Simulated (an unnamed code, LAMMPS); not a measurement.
## Amorphous polyisobutylene (as short chains C22H46) at 540 K (136 atoms): a reference run and its variants

Density of this cell: 0.753 g/cm³. The cell holds 136 atoms: 44 C and 92 H. Its edges and angles: a = 11.106 Å, b = 11.106 Å, c = 11.106 Å, α = 90.0°, β = 90.0°, γ = 90.0°. 2 polyisobutylene chains of 5 units with methyl end groups placed at random, at 0.753 g/cm³; overlaps pushed apart, then 20 ps at 800 K with MMFF94 bonds, angles, torsions, charges and radii (Halgren, J. Comput. Chem. 17, 490 (1996)) in harmonic and 12-6 forms. Snapshot after 30 ps at 540 K and fixed volume.

Geometry: as built.

Reference run: Kohn-Sham DFT, PBE+D4, PAW (set soft_2), plane waves (unnamed code), cutoff 420 eV, Γ point, fixed occupations.

* r.m.s. force component: 1.028 eV/Å
* pressure: 1.205 GPa
* gap (highest filled to lowest empty level): 4.791 eV
* SCF cycles: 9
* time: 31 s on 4 threads of Arm Neoverse N1, shared host

**Question.** The same geometry is run again with each of these changes. How far do the results move, and how long does each run take?
- support functions low
- r2SCAN+rVV10 (500 eV)
- cutoff 600 eV
- accuracy high
- cutoff 200 eV
- k-mesh 2×2×2
- hamiltonian.pseudopotentials.kind = "nc" and scf.convergence.dr2_threshold = 1e-06

Each row is set against the plane-wave reference (Kohn-Sham DFT, PBE+D4, PAW (set soft_2), plane waves; r.m.s. force component 1.03 eV/Å). Energies are set beside the reference only for runs with its functional, potentials and electron count. The program adds a Pulay correction for the finite basis to its stress, so pressure follows the cutoff otherwise than in a code without one. Times are for 4 threads of Arm Neoverse N1, shared host. The reference's time includes grids, which some other runs skip.

```
                                                                               run  Δ force, r.m.s. (meV/Å)  share of r.m.s. force (%)  Δ energy (meV/atom)  Δ pressure (GPa)  Δ gap (eV)  cycles     time  host memory (GiB)
                                                                         reference                        -                          -                    -                 -           -       9     31 s                1.4
                                                             support functions low                     5.71                      0.556                -3.23            -0.033     -1.0e-4      10  1.9 min                1.8
                                                             r2SCAN+rVV10 (500 eV)                      107                       10.4                    -             -1.22       0.382       9  3.5 min                4.6
                                                                     cutoff 600 eV                     4.83                      0.470                -2.67           -0.0301      2.0e-4       9     39 s                2.1
                                                                     accuracy high                    0.005                     5.0e-4                    0                 0           0      11     35 s                1.6
                                                                     cutoff 200 eV                      394                       38.4                  632              3.61      -0.168       9     15 s               0.63
                                                                      k-mesh 2×2×2                     2.93                      0.285              -0.0791           -0.0032      7.0e-4       9  3.7 min                6.9
hamiltonian.pseudopotentials.kind = "nc" and scf.convergence.dr2_threshold = 1e-06                     7.29                      0.709                    -           -0.0436      0.0034      10  1.7 min                4.4
```

The change to r2SCAN+rVV10 (500 eV) moves the forces by 107 meV/Å r.m.s. (10 %). Left aside, for changing more than the model or being in doubt: hamiltonian.pseudopotentials.kind = "nc" and scf.convergence.dr2_threshold = 1e-06 (7.3 meV/Å). Among numerical settings the force difference runs from 0.005 meV/Å (accuracy high) to 394 meV/Å (cutoff 200 eV). At 136 atoms the run with support functions low takes roughly 3.6 times the time of plane waves (whose run also made extra analyses, so the like-for-like ratio is larger), in 10 SCF cycles against 9. Differences between support functions and plane waves include what basis error the plane-wave run still has. 

[Logs are printed without paths, hosts, clocks, repeated set-up lines and the standing remarks that a program may print on its own settings, such as how far it seeks lower states.]

[Hosts, paths, dates, database ids (printed as entryN), source tags and the programs' standing remarks are cut or masked in the printed files.]

[The MMFF94 radii named for the starting cell were scaled by 0.96; in molecules described by MMFF94, hydrogen bound to N, O or S took a small fixed 12-6 site in their place.]
